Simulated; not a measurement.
# Debugging a many-body input for NaTaO3 (Pnma)

A first try at the G0W0 gap of NaTaO3 (Pnma), what the program said, and an input that works.

Main program and level: unnamed code; G0W0 on LDA, plane waves, PAW.

## (1) Starting point

It takes space group Pnma (No. 62, orthorhombic). The conventional cell has a = 5.521 Å, b = 7.789 Å, c = 5.477 Å, α = 90.00°, β = 90.00°, γ = 90.00°. Nearest to Na lie 9 O at 2.42 to 2.94 Å. Nearest to Ta lie 6 O at 1.98 Å. O has 2 Ta at 1.98 Å and 3 Na at 2.42 to 2.94 Å nearest. O has 2 Ta at 1.98 Å and 3 Na at 2.43 to 2.74 Å nearest. Farther neighbours and most contacts between anions are not listed.

The cell and positions come from the Crystallography Open Database and are kept as given unless a step says otherwise. Spin-orbit coupling is left out unless a step names it. The default PAW set here is soft_2. Its files were made with PBE.

## (2) First try

Contents of input.yaml:

```yaml
crystal:
  lattice:
    - [5.5212, 0.0, 0.0]
    - [0.0, 7.789, 0.0]
    - [0.0, 0.0, 5.4768]
  atoms:
    - { symbol: Na, position: [0.518, 0.25, 0.0023] }
    - { symbol: Na, position: [0.482, 0.75, 0.9977] }
    - { symbol: Na, position: [0.982, 0.75, 0.5023] }
    - { symbol: Na, position: [0.018, 0.25, 0.4977] }
    - { symbol: Ta, position: [0.0, 0.0, 0.0] }
    - { symbol: Ta, position: [0.0, 0.5, 0.0] }
    - { symbol: Ta, position: [0.5, 0.0, 0.5] }
    - { symbol: Ta, position: [0.5, 0.5, 0.5] }
    - { symbol: O, position: [0.9899, 0.25, 0.9384] }
    - { symbol: O, position: [0.0101, 0.75, 0.0616] }
    - { symbol: O, position: [0.5101, 0.75, 0.4384] }
    - { symbol: O, position: [0.4899, 0.25, 0.5616] }
    - { symbol: O, position: [0.2845, 0.031, 0.2143] }
    - { symbol: O, position: [0.7155, 0.531, 0.7857] }
    - { symbol: O, position: [0.2155, 0.969, 0.7143] }
    - { symbol: O, position: [0.7845, 0.469, 0.2857] }
    - { symbol: O, position: [0.7155, 0.969, 0.7857] }
    - { symbol: O, position: [0.2845, 0.469, 0.2143] }
    - { symbol: O, position: [0.7845, 0.031, 0.2857] }
    - { symbol: O, position: [0.2155, 0.531, 0.7143] }
kpoints:
  mp_grid: { grid: [2, 2, 2] }
hamiltonian:
  xc: lda
scf:
  occupations: { method: fixed }
gw:
  n_empty_bands: 248
  ecut_chi: 60
  qp_bands: [v4, c4]
  qp_kpoints: band_edges
  screening: { model: ppm }
```

Command:

```bash
$ dft run input.yaml --threads 24 --pin off --max-ram 82944MiB --backend cuda --events-out ev --progress --plain --runs-dir out --devices 1 --max-vram 78GiB
```

Numbers of over 12 decimals in the logs are rounded to 6 here.

The program printed:

```text
Error: YAML parse error: error: line 38 column 23: unknown variant `ppm`, expected one of godby_needs, contour_deformation
  --> <input>:38:23
   |
36 |   qp_bands: [v4, c4]
37 |   qp_kpoints: band_edges
38 |   screening: { model: ppm }
   |                       ^ unknown variant `ppm`, expected one of godby_needs, contour_deformation
```

Run time: 0.02 s. Hardware: 24 threads of Arm Neoverse V2, shared host; peak memory 0.018 GiB.

**What went wrong?**

The program refused the input before any cycle.

The program's message: “Error: YAML parse error: error: line 38 column 23: unknown variant `ppm`, expected one of godby_needs, contour_deformation”

The fault: unknown screening model. The program knows two models, a plasmon pole and contour deformation.

## (3) A better input

Now the one-shot GW correction: screening in the RPA, then the self-energy of the levels asked for.

input.yaml, as its differences from that of step 2:

```diff
@@ -33,6 +33,6 @@
 gw:
-  n_empty_bands: 248
-  ecut_chi: 60
+  n_empty_bands: 161
+  ecut_chi: 45
   qp_bands: [v4, c4]
   qp_kpoints: band_edges
-  screening: { model: ppm }
+  screening: { model: contour_deformation }
```

The program printed:

```text
GPUs: using 1 of 1 available (devices: 1).
[...]
Crystal: 20 atoms, lattice volume = 235.528 Å³
Basis set: ecut = 420 eV, 4555 PW (Γ)
Bands: 100, of which v1, the nominal top of the filled ones, is band 80 counted from 1 (79 counted from 0)
Symmetry: 8 space group operations
[...]
k-points: 8
[...]
SCF iter   1: F=—  HF=-51284.005589 eV  |F-HF|=—  |Δ(HF+E_count)|=         —  Δρ=1.86e-2  dr2=7.44e-1  ethr=1.77e-3  ⟨swp⟩=4.6  Hψ=2744  notcnv=0  defer=134
[...]
SCF iter   8: F=-51283.810646 eV  HF=-51283.810646 eV  |F-HF|=6.48e-9  |Δ(HF+E_count)|=   2.28e-7  Δρ=2.21e-6  dr2=1.58e-8  ethr=6.25e-11  ⟨swp⟩=10.9  Hψ=3271  notcnv=0
SCF 1 converged in 8 iterations: F = -51283.810646 eV  dr2 = 1.58e-8
[...]
NSCF: frozen V_eff on 8 k-points
[...]
SCF converged after 8 iterations
[...]
0    84     10.2408   -12.9687    -4.4067   -19.0141  0.7929    11.9321    11.8796  root
     1    77      7.0684   -25.6056     5.0544   -20.4601  0.7355     6.9771     6.9773  root
     1    78      7.0684   -25.6056     5.0544   -20.4601  0.7355     6.9771     6.9773  root
     1    79      7.2104   -25.5550     4.9759   -20.5261  0.7375     7.1574     7.1575  root
     1    80      7.2104   -25.5550     4.9759   -20.5261  0.7375     7.1574     7.1575  root
     1    81     11.5365   -14.5195    -4.1587   -20.3236  0.7778    13.2384    13.1819  root
     1    82     11.5365   -14.5195    -4.1587   -20.3236  0.7778    13.2384    13.1819  root
     1    83     11.5655   -14.6885    -4.0971   -20.4261  0.7766    13.2620    13.2060  root
[...]
7    81     11.5375   -14.6029    -4.1507   -20.3941  0.7762    13.2347    13.1779  root
     7    82     11.5375   -14.6029    -4.1507   -20.3941  0.7762    13.2347    13.1779  root
     7    83     11.5375   -14.6029    -4.1507   -20.3941  0.7762    13.2347    13.1779  root
     7    84     11.5375   -14.6029    -4.1507   -20.3941  0.7762    13.2347    13.1779  root
```

Wall time 3 s (1 × NVIDIA GB200 (shared by 2 runs) with 24 threads); peak memory 1.3 GiB; 8.4 s of CPU time.

Numbers from this step:

- bands summed: 241
- RPA ε∞ on this mesh (eigenvalues): 5.702, 6.227, 6.516
- plane waves in the screening matrix: 155
- q-points in the mesh: 8
- G0W0 gap on the mesh: 4.147 eV
- k of the valence top: 0, 0, 0
- k of the conduction bottom: 0, 0, 0
- starting gap on the mesh: 2.554 eV
- Z at the valence top: 0.7403
- Z at the conduction bottom: 0.7955
- least direct G0W0 gap on the computed points: 4.147 eV

The gap on the mesh goes from 2.55 eV to 4.15 eV, a correction of +1.59 eV. Between the two edge states, bare exchange in place of the xc potential would open the gap by 10.74 eV, and correlation takes back 9.15 eV.

## (4) Results

```yaml
first_try: refused after 0.02 s
better_run: G0W0 gap on the mesh 4.15 eV (2×2×2 mesh, 161 empty bands, screening to 45 eV)
```

The second run differs in: empty bands, screening cutoff (eV) and frequency model. Bands and cutoff are finite, so the gap is not at the basis limit. The miss can reach some tenths of an eV and take either sign; the mesh is an error of its own. The 2×2×2 mesh is coarse for this cell (its supercell is 11 Å along the shortest edge). The RPA ε∞ on it, from the LDA start, is 5.70, 6.23 and 6.52; such meshes misread the long-range screening, most where the gap is narrow. The many-body steps are scalar-relativistic: spin-orbit coupling is not in them.

[Paths, hosts, dates, memory and timing lines, banners, echoed tables and standing remarks are left out of the program output.]

[Logs are printed without paths, hosts, clocks, repeated set-up lines and the standing remarks that a program may print on its own settings, such as how far it seeks lower states.]

[Runs of the session that timed out or met a known fault of the program may be left out.]

[Cells called generated may have been cut or substituted from an entry of the Crystallography Open Database or the Materials Project.]

[Hosts, paths, dates, database ids (printed as entryN), source tags and the programs' standing remarks are cut or masked in the printed files.]
